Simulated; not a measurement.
# HfS2 (P-3m1): modes against uniaxial strain along c, part 3 of 3

Wanted: the shifts of the zone-centre modes of HfS2 (P-3m1) with strain.

DFT PBE+D3(BJ), scalar-relativistic, plane waves, PAW; PAW set soft_1.

So far, highest optical mode at the zone centre (no LO-TO term) (cm⁻¹): step 4 (modes at rest) 331; step 6 (strain 4 %) 327.

## (7) Relaxation of a member: uniaxial strain of -4 % along c

The cell takes a uniaxial strain of -4 % along c. The strained length and the angles are held, while the rest of the cell and the atoms relax.

input.yaml

```yaml
crystal:
  lattice:
    - [3.6126109461, 0.0, 0.0]
    - [-1.806305473, 3.1286128533, 0.0]
    - [0.0, 0.0, 5.537390049]
  atoms:
    - { symbol: S, position: [0.6666666672, 0.3333333328, 0.7415755551] }
    - { symbol: S, position: [0.3333333328, 0.6666666672, 0.2584244449] }
    - { symbol: Hf, position: [0.0, 0.0, 0.0] }
kpoints:
  mp_grid: { grid: [12, 12, 8] }
hamiltonian:
  xc: pbe
  dispersion: d3bj
  pseudopotentials: { kind: paw, paw: { folder: soft_1 } }
scf:
  occupations: { method: gaussian, width: 0.02 }
output:
  forces: true
  stress: true
  eigenvalues: true
relax:
  adjacent_minimum: "off"
  f_tol: 0.001
  max_steps: 60
  cell: { stress_tol: 0.01, fix: [c, angles] }
```

Started as:

```bash
> dft run input.yaml --threads 4 --pin off --max-ram 10240MiB --backend cpu --events-out ev --progress --plain --runs-dir out
```

Numbers of over 12 decimals in the logs are rounded to 6 here.

The log of the run:

```text
[...]
Crystal: 3 atoms, lattice volume = 62.586 Å³
Basis set: ecut = 420 eV, 1195 PW (Γ), exchange–correlation on 50×50×80 points (8 copies of the dense FFT grid, shifted against one another)
Bands: 23, of which v1, the nominal top of the filled ones, is band 19 counted from 1 (18 counted from 0)
Symmetry: 4 space group operations
k-points: 320 of 1152
[...]
--- Relaxed structure (4 steps of the walk, 3 accepted, 1 SCFs on fresh bases) ---
[...]
cell:  # Å, volume = 62.7102 Å³
    - [3.616189, -2.889611308525849e-11, 0]
    - [-1.808094, 3.131711, 0]
    - [0, 0, 5.537390049]
  atoms:
    - { symbol: S, position: [0.666667, 0.333333, 0.739757] }
    - { symbol: S, position: [0.333333, 0.666667, 0.260243] }
    - { symbol: Hf, position: [0, 0, 0.0] }
[key lines of the parts left out:]
SCF converged after 7 iterations
Free energy (F): -17531.990365 eV
Fermi energy:    10.204004 eV
P = ⅓ Tr σ = 0.7610 GPa (7.610 kbar)
```

Wall time 28 s (4 threads of Arm Neoverse V2, shared host); peak memory 0.65 GiB.

Step by step:

```
step  energy less that of the first step (eV)  largest force component (eV/Å)  pressure (GPa)  volume (Å³)
   1                                   0.0000                          0.1566            1.60        62.59
   2                                   0.0015                          0.2025            0.15        62.44
   3                                  -0.0019                          0.0000            0.77        62.70
   4                                  -0.0019                          0.0000            0.76        62.71
  5*                                  -0.0019                          0.0000            0.76        62.71
```

Relaxation steps marked * repeat the geometry before them on a plane-wave basis chosen anew for their cell, so energy and pressure can jump there. Relaxation step 2 was tried and not accepted.

```
conventional cell, symmetrised  before  after  change
                         a (Å)   3.613  3.616  +0.1 %
                         b (Å)   3.613  3.616  +0.1 %
                         c (Å)   5.537  5.537  +0.0 %
              volume (Å³/atom)   20.86  20.90  +0.2 %
```

The atoms that moved most (Å, as changes of fractional coordinates times the final cell):

```
atom     dx     dy      dz  length
  S2  0.000  0.000   0.010   0.010
  S1  0.000  0.000  -0.010   0.010
```

Final coordinates:

```xyz
3
Lattice="3.6162 0.0000 0.0000 -1.8081 3.1317 0.0000 0.0000 0.0000 5.5374" Properties=species:S:1:pos:R:3 pbc="T T T"
S     1.8081    1.0439    4.0963
S     0.0000    2.0878    1.4411
Hf    0.0000    0.0000    0.0000
```

This step gave:

```yaml
pressure: 0.7610 GPa
gap_on_the_k_mesh: 0.6435 eV
volume_per_atom: 20.90 Å³
```

The largest force component left is 0.027 meV/Å.

## (8) Modes of this member: uniaxial strain of -4 % along c

The zone-centre modes follow for uniaxial strain of -4 % along c, with the response to a field.

input.yaml, the sections that differ from step 7:

```yaml
crystal:
  lattice:
    - [3.6161886017, 0.0, 0.0]
    - [-1.8080943008, 3.131711194, 0.0]
    - [0.0, 0.0, 5.537390049]
  atoms:
    - { symbol: S, position: [0.6666666668, 0.3333333332, 0.7397567714] }
    - { symbol: S, position: [0.3333333332, 0.6666666668, 0.2602432286] }
    - { symbol: Hf, position: [0.0, 0.0, 0.0] }
scf:
  occupations: { method: fixed }
output:
  eigenvalues: true
phonons:
  method: dfpt
  dielectric: true
  rigid_motions: translations
# kpoints, hamiltonian: as in step 7
# relax: removed
```

The log of the run:

```text
[...]
Crystal: 3 atoms, lattice volume = 62.710 Å³
Basis set: ecut = 420 eV, 1195 PW (Γ), exchange–correlation on 50×50×80 points (8 copies of the dense FFT grid, shifted against one another)
Bands: 23, of which v1, the nominal top of the filled ones, is band 19 counted from 1 (18 counted from 0)
Symmetry: 12 space group operations
k-points: 320 of 1152 (irreducible under 2 space group operations, time reversal used)
[...]
optical modes at Γ + LO–TO along q̂ = [1.0000, 0.0000, 0.0000]:
      ω (cm⁻¹)  modes    IR ((D/Å)²/amu)
[...]
optical modes at Γ + LO–TO along q̂ = [0.0000, 1.0000, 0.0000]:
      ω (cm⁻¹)  modes    IR ((D/Å)²/amu)
[...]
optical modes at Γ + LO–TO along q̂ = [0.0000, 0.0000, 1.0000]:
      ω (cm⁻¹)  modes    IR ((D/Å)²/amu)
        156.93      2            43.5647
        262.72      2             0.0000
        320.67      1             2.2631
        337.64      1             0.0000
[key lines of the parts left out:]
SCF converged after 12 iterations
Free energy (F): -17531.990365 eV
Fermi energy:    9.882592 eV
```

The job ended after 2.2 min (4 threads; peak memory 1.9 GiB; 8.6 min of CPU time).

Numbers from this step:

* sum-rule residual before enforcement: 8.11e-5 eV/Å²
* miss of the charge sum rule: 0.002762 e
* estimated error of the dielectric tensor: 0.03543
* estimated error of the Born charges: 0.04129 e
* highest optical mode at the zone centre (no LO-TO term): 337.6 cm⁻¹
* lowest optical zone-centre mode: 156.9 cm⁻¹
* mean high-frequency dielectric constant: 9.517
* largest Born charge (third of the trace): 5.166 e
* mean static dielectric constant: 29.85
* top of the zone-centre spectrum with the field: 337.6 cm⁻¹

Without the LO-TO term. Patterns of degenerate modes are one choice out of their space. The modes at Γ (shares of kinetic energy by element, %):

```
mode  frequency (cm⁻¹)  symmetry  S %  Hf %
   1               0.0  acoustic   26    74
   2               0.0  acoustic   26    74
   3               0.0  acoustic   26    74
   4             156.9        Eu   74    26
   5             156.9        Eu   74    26
   6             262.7        Eg  100     0
   7             262.7        Eg  100     0
   8             301.8       A2u   74    26
   9             337.6       A1g  100     0
```

Transverse modes. Infrared lines, with heights relative to the strongest:

```
position (cm⁻¹)  label  relative intensity
            157     Eu                 100
            263     Eg                 0.0
            302    A2u                 5.2
            338    A1g                 0.0
```

Without the LO-TO term the lowest optical mode is real, 157 cm⁻¹, and the highest lies at 337.6 cm⁻¹.

## (9) All members side by side

The members are set side by side, also those not shown above.

Stress is positive in compression; energies are extrapolated to zero smearing, and E0 is that at rest; the axis is the direction of the strain; the edges not held and the atoms are relaxed in each cell. State of the crystal along the series:

```
strain (%)  stress along the axis (GPa)  free strain along a (%)  free strain along b (%)  E - E0 (meV/atom)  gap on mesh (eV)  ε∞ along the axis  ε∞ across the axis, mean  ε0 along the axis  ε0 across the axis, mean  largest Born charge in size, a third of the trace (e)  top mode with the field, highest of q along x, y and z (cm⁻¹)
        -4                        2.283                   0.2915                   0.2915               5.64            0.6435              6.556                        11              7.401                     41.08                                                  5.166                                                          337.6
        -3                        1.598                   0.1923                   0.1923              3.018            0.6912              6.373                     10.92              7.178                     41.43                                                  5.158                                                          335.8
        -2                       0.9907                   0.1148                   0.1148              1.273             0.742              6.183                     10.84              6.949                     41.73                                                  5.149                                                          334.1
        -1                       0.4597                  0.05111                  0.05111             0.3022             0.795               5.99                     10.75              6.717                     41.98                                                  5.139                                                          332.5
         0                      3.38e-4                        0                        0                  0            0.8493              5.798                     10.67              6.487                     42.17                                                  5.129                                                            331
         1                      -0.3914                 -0.04242                 -0.04242             0.2714            0.9041              5.609                     10.58              6.262                      42.3                                                  5.119                                                          329.7
         2                      -0.7218                 -0.07529                 -0.07529               1.03            0.9478              5.424                     10.49               6.04                     42.36                                                  5.107                                                          328.5
         3                      -0.9967                  -0.1002                  -0.1002              2.195             0.992              5.245                      10.4              5.827                     42.37                                                  5.096                                                          327.5
         4                       -1.222                  -0.1181                  -0.1181              3.697             1.009              5.071                     10.31              5.621                     42.31                                                  5.084                                                          326.5
```

Without the LO-TO term; optical modes are counted from below at rest and tracked from member to member by their patterns, and modes that stay within 0.3 cm⁻¹ of each other stand once; labels, where given, are those at rest; the edges not held and the atoms are relaxed in each cell. Optical modes along the series:

```
strain (%)  optical mode 1 Eu (cm⁻¹)  optical mode 2 Eg (cm⁻¹)  optical mode 3 A2u (cm⁻¹)  optical mode 4 A1g (cm⁻¹)
        -4                     156.9                     262.7                      301.8                      337.6
        -3                     155.3                     261.1                      302.6                      335.8
        -2                     153.8                     259.6                      303.3                      334.1
        -1                     152.4                     258.3                      303.9                      332.5
         0                     151.2                     257.2                      304.5                        331
         1                     150.1                     256.2                        305                      329.7
         2                     149.2                     255.3                      305.4                      328.5
         3                     148.3                     254.5                      305.9                      327.5
         4                     147.7                     253.9                      306.3                      326.5
```

Value and slope at zero strain of a cubic (a lower polynomial where under five rows exist) through the rows within 2 % of rest. Slopes at rest:

```
              mode  frequency (cm⁻¹)  shift per percent of strain (cm⁻¹)  shift per GPa of compressive stress (cm⁻¹)
 optical mode 1 Eu             151.2                               -1.15                                        2.72
 optical mode 2 Eg             257.2                               -1.08                                        2.54
optical mode 3 A2u             304.5                                0.51                                        -1.2
optical mode 4 A1g               331                               -1.38                                        3.26
```

## (10) Results

```json
{
  "members": "9",
  "highest optical mode at the zone centre (no LO-TO term), at rest": "331.0 cm⁻¹",
  "Young’s modulus along c": "42.5 GPa",
  "optical mode 1 Eu, shift per percent": "-1.15 cm⁻¹",
  "optical mode 2 Eg, shift per percent": "-1.08 cm⁻¹",
  "optical mode 3 A2u, shift per percent": "0.51 cm⁻¹",
  "optical mode 4 A1g, shift per percent": "-1.38 cm⁻¹"
}
```

What this shows: The stress changes by 0.42 GPa for each percent, a Young’s modulus of 42 GPa along c. For each percent the free edge responds with -0.05 %. The fastest shift in the table of slopes is -1.4 cm⁻¹ for each percent (optical mode 4 A1g), or 3.3 cm⁻¹ for each GPa of compressive stress. For small strain, the measured shift of a line that Raman or infrared light can see, divided by its slope, estimates the stress, if the state of stress is of this kind. For infrared-active modes these slopes hold for the transverse lines; longitudinal ones carry the field and shift otherwise. These are harmonic frequencies at zero temperature: anharmonic shifts, linewidths and thermal expansion are left out. Spin-orbit coupling is left out, which can matter for the heavy elements here. In the phonons the program holds the C6 weights of the dispersion term fixed, leaving out their change with coordination. Only the zone centre was solved, so an instability at another wavevector cannot show here.

[Logs are printed without paths, hosts, clocks, repeated set-up lines and the standing remarks that a program may print on its own settings, such as how far it seeks lower states.]

[Hosts, paths, dates, database ids (printed as entryN), source tags and the programs' standing remarks are cut or masked in the printed files.]
